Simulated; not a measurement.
**H_Se in ZnSe (F-43m), charge 0**

Wanted: the geometry of H_Se at charge 0 in ZnSe (F-43m), and the states that it brings. We take a cell of 54 host atoms with 1 Se taken out and 1 H put in.

Main program and level: unnamed code; plane-wave PAW DFT, r2SCAN; relaxation and single points of a defect supercell.

### Step 1. Starting point

The cell holds 54 atoms: 27 Zn, 26 Se and 1 H. Its edges and angles: a = 12.017 Å, b = 12.017 Å, c = 12.017 Å, α = 60.0°, β = 60.0°, γ = 60.0°. It derives from ZnSe (space group F-43m). Nearest the centre at fractional (0.417, 0.417, 0.417): H28 at 0.00 Å, Zn45 at 2.45 Å, Zn33 at 2.45 Å, Zn29 at 2.45 Å, Zn27 at 2.45 Å, Se46 at 4.01 Å, Se34 at 4.01 Å, Se30 at 4.01 Å.

As a file:

```xyz
54
Lattice="0.0000 8.4973 8.4973 8.4973 0.0000 8.4973 8.4973 8.4973 0.0000" Properties=species:S:1:pos:R:3 pbc="T T T"
Zn    0.0000    0.0000    0.0000
Se    1.4162    1.4162    1.4162
Zn    2.8324    2.8324    0.0000
Se    4.2487    4.2487    1.4162
Zn    5.6649    5.6649    0.0000
Se    7.0811    7.0811    1.4162
Zn    2.8324    0.0000    2.8324
Se    4.2487    1.4162    4.2487
Zn    5.6649    2.8324    2.8324
Se    7.0811    4.2487    4.2487
Zn    8.4973    5.6649    2.8324
Se    9.9135    7.0811    4.2487
Zn    5.6649    0.0000    5.6649
Se    7.0811    1.4162    7.0811
Zn    8.4973    2.8324    5.6649
Se    9.9135    4.2487    7.0811
Zn   11.3298    5.6649    5.6649
Se   12.7460    7.0811    7.0811
Zn    0.0000    2.8324    2.8324
Se    1.4162    4.2487    4.2487
Zn    2.8324    5.6649    2.8324
Se    4.2487    7.0811    4.2487
Zn    5.6649    8.4973    2.8324
Se    7.0811    9.9135    4.2487
Zn    2.8324    2.8324    5.6649
Se    4.2487    4.2487    7.0811
Zn    5.6649    5.6649    5.6649
H     7.0811    7.0811    7.0811
Zn    8.4973    8.4973    5.6649
Se    9.9135    9.9135    7.0811
Zn    5.6649    2.8324    8.4973
Se    7.0811    4.2487    9.9135
Zn    8.4973    5.6649    8.4973
Se    9.9135    7.0811    9.9135
Zn   11.3298    8.4973    8.4973
Se   12.7460    9.9135    9.9135
Zn    0.0000    5.6649    5.6649
Se    1.4162    7.0811    7.0811
Zn    2.8324    8.4973    5.6649
Se    4.2487    9.9135    7.0811
Zn    5.6649   11.3298    5.6649
Se    7.0811   12.7460    7.0811
Zn    2.8324    5.6649    8.4973
Se    4.2487    7.0811    9.9135
Zn    5.6649    8.4973    8.4973
Se    7.0811    9.9135    9.9135
Zn    8.4973   11.3298    8.4973
Se    9.9135   12.7460    9.9135
Zn    5.6649    5.6649   11.3298
Se    7.0811    7.0811   12.7460
Zn    8.4973    8.4973   11.3298
Se    9.9135    9.9135   12.7460
Zn   11.3298   11.3298   11.3298
Se   12.7460   12.7460   12.7460
```

Known beforehand: the electronic dielectric constant, 7.48, and the static one, 10.54, computed on the host (DFPT, PBEsol, on the r2SCAN cell), and a cell off the functional's own equilibrium shifts the ionic part.

The cell's shortest repeat is 12.0 Å.

The run is spin-polarised, with the moment locked to 1 μB.

### Step 2. Geometry, r2SCAN

Each atom starts 0.05 Å or so off its site in a random direction: a symmetric start keeps its symmetry, and would miss off-centre moves and Jahn–Teller distortions. Forces are taken at one point at (¼, ¼, ¼). The electron count is odd, so at least one spin is unpaired; this run locks the moment at 1 μB.

Input file q0_M1.relax/input.yaml:

```yaml
crystal:
  lattice:
    - [0.0, 2.8324425, 2.8324425]
    - [2.8324425, 0.0, 2.8324425]
    - [2.8324425, 2.8324425, 0.0]
  atoms:
    - { symbol: Zn, position: [0.0, 0.0, 0.0] }
    - { symbol: Se, position: [0.25, 0.25, 0.25] }
  supercell: [3, 3, 3]
  defects: [{ substitution: { at: 27, symbol: H } }]
basis:
  ecutwfc: 500
  xc_grid: 2
hamiltonian:
  xc: r2scan
  pseudopotentials: { kind: paw, paw: { folder: soft_1 } }
kpoints:
  mp_grid: { grid: [1, 1, 1], shift: [0.25, 0.25, 0.25] }
magnetization:
  spin_polarized: true
  initial_magnetization: 1
  spin_locking: { lock_magnetization: hard }
scf:
  occupations: { method: fixed }
  max_iter: 60
output:
  forces: true
  charged_corrections: { epsilon: 7.48, static_epsilon: 10.54 }
relax:
  f_tol: 0.02
  max_steps: 80
  random_displacement: { amplitude: 0.05, seed: 4156 }
checkpoint:
  write: "../q0_M1.relax.run"
  compress: false
  write_wavefunctions: true
  write_every: 100000
```

Run with:

```bash
$ dft run input.yaml --threads 32 --pin off --max-ram 56524MiB --backend cuda --events-out ev --progress --plain --runs-dir out --max-vram 78GiB
```

What it wrote:

```text
[... repeated set-up lines and file paths are left out, and long positions are rounded to six places ...]
Warning: This run holds its total moment fixed (magnetization.spin_locking.lock_magnetization: hard) and mixes its density by anderson or broyden (scf.mixing.algorithm, typed or taken by auto). Slabs  [...]
Engine: dft, aarch64-unknown-linux-gnu
[...]
Pseudopotential: Zn, paw, valence charge 12, recommended cutoff 500 eV (meta_gga), soft_1/Zn.paw
Pseudopotential: Se, paw, valence charge 16, recommended cutoff 500 eV (meta_gga), soft_1/Se.paw
Pseudopotential: H, paw, valence charge 1, recommended cutoff 500 eV (meta_gga), soft_1/H.paw
Functional definition: r2SCAN
[...]
Crystal: 54 atoms, lattice volume = 1227.092 Å³
Basis set: ecut = 500 eV, 30923 PW (Γ), exchange–correlation on 180×180×180 points (8 copies of the dense FFT grid, shifted against one another)
[...]
SCF 1 converged in 14 iterations: F = -232278.439367 eV  dr2 = 1.07e-6
[...]
relax step   1: F+E_penalty+E_count = -232278.43936701 eV  Δ(F+E_penalty+E_count) = +0.000e0 eV  max|allowed force component| = 6.694e-1 eV/Å  Δτ_max = 0.0000 Å  (14 SCF iters, dr2 threshold 1.00e-5 e [...]
[... the SCF cycles and remarks between the steps are left out from here to the last step ...]
relax step   9: F+E_penalty+E_count = -232279.69113110 eV  Δ(F+E_penalty+E_count) = -8.006e-3 eV  max|allowed force component| = 7.544e-2 eV/Å  Δτ_max = 0.0607 Å  (9 SCF iters, dr2 threshold 8.16e-7 e [...]
relax step  10: F+E_penalty+E_count = -232279.69539102 eV  Δ(F+E_penalty+E_count) = -4.260e-3 eV  max|allowed force component| = 3.078e-2 eV/Å  Δτ_max = 0.0516 Å  (9 SCF iters, dr2 threshold 1.09e-6 e [...]
[...]
relax step  11: F+E_penalty+E_count = -232279.69645517 eV  Δ(F+E_penalty+E_count) = -1.064e-3 eV  max|allowed force component| = 1.614e-2 eV/Å  Δτ_max = 0.0279 Å  (9 SCF iters, accepted)
[...]
SCF converged after 2 iterations
[...]
--- Relaxed structure (11 steps of the walk, 11 accepted, 0 SCFs on fresh bases) ---
[...]
```

Wall time 19 s (1 × NVIDIA GB200 with 32 threads of Arm Neoverse V2, shared host); peak memory 3.1 GiB; 61 s of CPU time.

Step by step:

```
step  energy less that of the first step (eV)  largest force component (eV/Å)
   1                                   0.0000                          0.6694
   2                                  -0.5565                          0.2563
   3                                  -0.7350                          0.3470
   4                                  -0.8991                          0.4703
   5                                  -1.0687                          0.3548
   6                                  -1.1570                          0.3344
   7                                  -1.2142                          0.1487
   8                                  -1.2438                          0.0652
   9                                  -1.2518                          0.0754
  10                                  -1.2560                          0.0308
  11                                  -1.2571                          0.0161
```

The atoms that moved most (Å, from the sites as typed, ahead of the random displacement, the mean shift of all atoms taken out):

```
atom      dx      dy      dz  length
 H28  -0.067  -1.073  -0.061   1.077
Zn33  -0.258  -0.022  -0.261   0.368
Zn27   0.186  -0.137   0.187   0.297
Se34  -0.125  -0.089  -0.126   0.199
Zn29  -0.048   0.140   0.109   0.184
Zn45   0.089   0.153  -0.034   0.180
Se22   0.111  -0.086   0.111   0.179
Se12  -0.066   0.085   0.072   0.129
```

The largest force component ends at 0.0161 eV/Å, within the tolerance of 0.02 eV/Å. The energy fell by 1.26 eV, counted from the randomly displaced start.

Neighbours of H28 at the end:

```
atom  distance (Å)
Zn27         1.717
Zn33         1.764
Zn29         3.245
Zn45         3.264
Se26         3.313
Se10         3.317
Se32         3.363
Se16         3.368
```

### Step 3. Single point on the relaxed structure

The relaxed structure is kept and the sampling changed to a 2×2×2 shifted mesh. This run also reports how far each state near the gap is spread, and the spin density at the nuclei.

The sampling is now a 2×2×2 shifted mesh.

Input file q0_M1.point/input.yaml:

```yaml
crystal:
  checkpoint: "../q0_M1.relax.run"
  host: checkpoint
basis:
  ecutwfc: 500
  xc_grid: 2
hamiltonian:
  xc: r2scan
  pseudopotentials: { kind: paw, paw: { folder: soft_1 } }
kpoints:
  mp_grid: { grid: [2, 2, 2], shift: [0.5, 0.5, 0.5] }
magnetization:
  spin_polarized: true
  initial_magnetization: 1
  spin_locking: { lock_magnetization: hard }
scf:
  occupations: { method: fermi_dirac, width: 0.01 }
  max_iter: 60
output:
  forces: true
  eigenvalues: true
  charged_corrections:
    epsilon: 7.48
    static_epsilon: 10.54
    defect_position: [0.416667, 0.416667, 0.416667]
  eigenstates: { localisation: true }
  populations: true
  efg: {}
checkpoint:
  read: "../q0_M1.relax.run"
  write: "../q0_M1.point.run"
  compress: false
  write_wavefunctions: false
  write_every: 100000
```

What it wrote:

```text
[...]
crystal.checkpoint: the structure is that of <dir>, a `relax` run, at its step 11: its result, under r2scan at a charge of 0 e; 54 atoms read, 0 with a starting moment; crystal.structure_sha256 for th [...]
[...]
Crystal: 54 atoms, lattice volume = 1227.092 Å³
Basis set: ecut = 500 eV, 30923 PW (Γ), exchange–correlation on 180×180×180 points (8 copies of the dense FFT grid, shifted against one another)
Bands: 446, of which v1, the nominal top of the filled ones, is band 371 counted from 1 (370 counted from 0)
[...]
k-points: 4 of 8 (time reversal used)
[...]
SCF iter   1: F=—  HF=-232282.391020 eV  |F-HF|=—  |Δ(HF+E_count)|=         —  Δρ=1.11e-3 (↑1.11e-3 ↓1.01e-3)  dr2=8.02e-2  dr2_τ=3.47e-4  dr2_m=1.16e-3  M=1.000 μB ∫|m|=1.103 μB  β_m=1.20  ethr=1.03e [...]
[...]
SCF 1 converged in 13 iterations: F = -232282.384132 eV  dr2 = 1.61e-8
[...]
SCF converged after 13 iterations
[...]
--- Löwdin populations: 54 sites ---
[...]
spilling = 0.006904 (of n_electrons = 741.000000)
[...]
```

The job ended after 13 s (1 × NVIDIA GB200 with 32 threads; peak memory 3.6 GiB).

Under r2SCAN at a 2×2×2 shifted mesh the largest force component on this structure is 0.17 eV/Å, so it isn't at rest in these settings.

From eigenstates.tsv, first k-point; energies on the run's zero. The participation number counts the atoms that a state is spread over, of 54; bands count from 0.

```
spin  band  energy (eV)  occupation  participation  largest share on  share
down   364        5.340        1.00           36.6              Se12   0.04
down   365        5.357        1.00           44.0              Se14   0.04
down   366        5.500        1.00           37.1               Se2   0.05
down   367        5.513        1.00           37.8              Se12   0.04
down   368        5.883        1.00           35.9              Se18   0.04
down   369        5.897        1.00           37.2              Se14   0.04
down   370        8.038        0.00           19.3              Zn29   0.12
down   371        8.704        0.00           43.7              Zn29   0.05
down   372        8.983        0.00           20.1              Zn33   0.11
down   373        9.206        0.00           45.8              Zn21   0.04
down   374        9.450        0.00           19.1              Zn45   0.14
  up   365        5.345        1.00           42.8              Se14   0.04
  up   366        5.492        1.00           37.1              Se54   0.05
  up   367        5.503        1.00           37.5              Se12   0.04
  up   368        5.875        1.00           35.5              Se18   0.04
  up   369        5.883        1.00           36.5              Se14   0.04
  up   370        7.420        1.00           10.0              Zn29   0.20
  up   371        8.554        0.00           48.5              Zn27   0.04
  up   372        8.901        0.00           19.9              Zn33   0.13
  up   373        9.113        0.00            9.4              Zn45   0.22
  up   374        9.194        0.00           47.0              Zn21   0.04
  up   375        9.490        0.00           43.2              Zn33   0.04
```

Under r2SCAN at the first k-point of a 2×2×2 shifted mesh, the highest filled state is spin up, spread over 10 of 54 atoms, and the lowest empty one, 0.62 eV above it, is spin down, spread over 19 of 54 atoms.

The largest moments in the atoms' spheres: Zn29 0.07, Zn45 0.06, H28 0.03, Se30 0.03, Se46 0.02, Se24 0.02 μB.

Isotropic hyperfine couplings from the contact spin densities (Fermi contact term with core polarisation, no dipolar part), the largest:

```
atom  isotope  distance from the centre (Å)  contact spin density (e/Å³)  A (MHz)
Zn29     67Zn                          2.45                         7.18    298.0
Zn45     67Zn                          2.48                         6.22    258.1
Se30     77Se                          4.07                         1.22    155.1
Se46     77Se                          4.07                         1.13    144.0
Se24     77Se                          4.03                         1.13    143.3
Se40     77Se                          4.04                         1.04    132.4
Se12     77Se                          3.91                        0.607     77.1
 H28       1H                          1.08                        0.107     71.0
Se44     77Se                          3.91                        0.551     69.9
Se26     77Se                          4.05                        0.521     66.2
```

From the caveats of place-levels on the r2SCAN run of this state at a 2×2×2 shifted mesh, each cut to its opening words:

- charge 0 (1 μB): flagged: stability check not made

### Step 4. What came out

| Property | Result |
| --- | --- |
| charge | 0 |
| total moment | 1.00 μB, locked in the input |
| energy gained in the first finished relaxation of this state as set up | 1.26 eV, from the randomly displaced start |
| largest displacement from the ideal sites | 1.08 Å |
| neighbours of H28 | Zn 1.72, Zn 1.76, Zn 3.24, Zn 3.26, Se 3.31, Se 3.32, Se 3.36, Se 3.37 Å |
| move of H28 off its site | 1.08 Å |
| highest filled state at the first k-point | spin up, spread over 10 of 54 atoms |
| lowest empty state at the first k-point | 0.62 eV above it, spin down, spread over 19 of 54 atoms |

At charge 0 the cell relaxes by 1.26 eV from its start (a figure that depends in part on that start) in its first finished relaxation; after the last one (r2SCAN) atoms stand up to 1.08 Å from the ideal sites; at the first k-point the highest filled state is spread over 10 of 54 atoms and the lowest empty one lies 0.62 eV above it. place-levels (r2SCAN) holds charge 0 at 1 μB, and puts (+1/0) at 2.13 eV (no change of the lowest state) and (0/−1) at 1.13 eV (no change of the lowest state) above the valence top, with a gap of 1.86 eV. The energy fell by 1.257 eV from the randomly displaced start; against the sites as typed, H28 ends farthest off, by 1.08 Å, once the mean shift is taken out. H28 ends 1.08 Å from where it was put, so the defect's name tells the start alone. Keep in mind: r2SCAN makes the gap too small and tends to spread out bound carriers; force components of up to 0.17 eV/Å remain in a run at the final settings.

[Logs are printed without paths, hosts, clocks, repeated set-up lines and the standing remarks that a program may print on its own settings, such as how far it seeks lower states.]

[Hosts, paths, dates, database ids (printed as entryN), source tags and the programs' standing remarks are cut or masked in the printed files.]

[A defect's name tells the site on which it was built; relaxed atoms can leave that site.]

[For some hosts the program warned that the k-mesh of the response run may be too coarse for force constants and the static dielectric constant; such warnings are not shown here.]
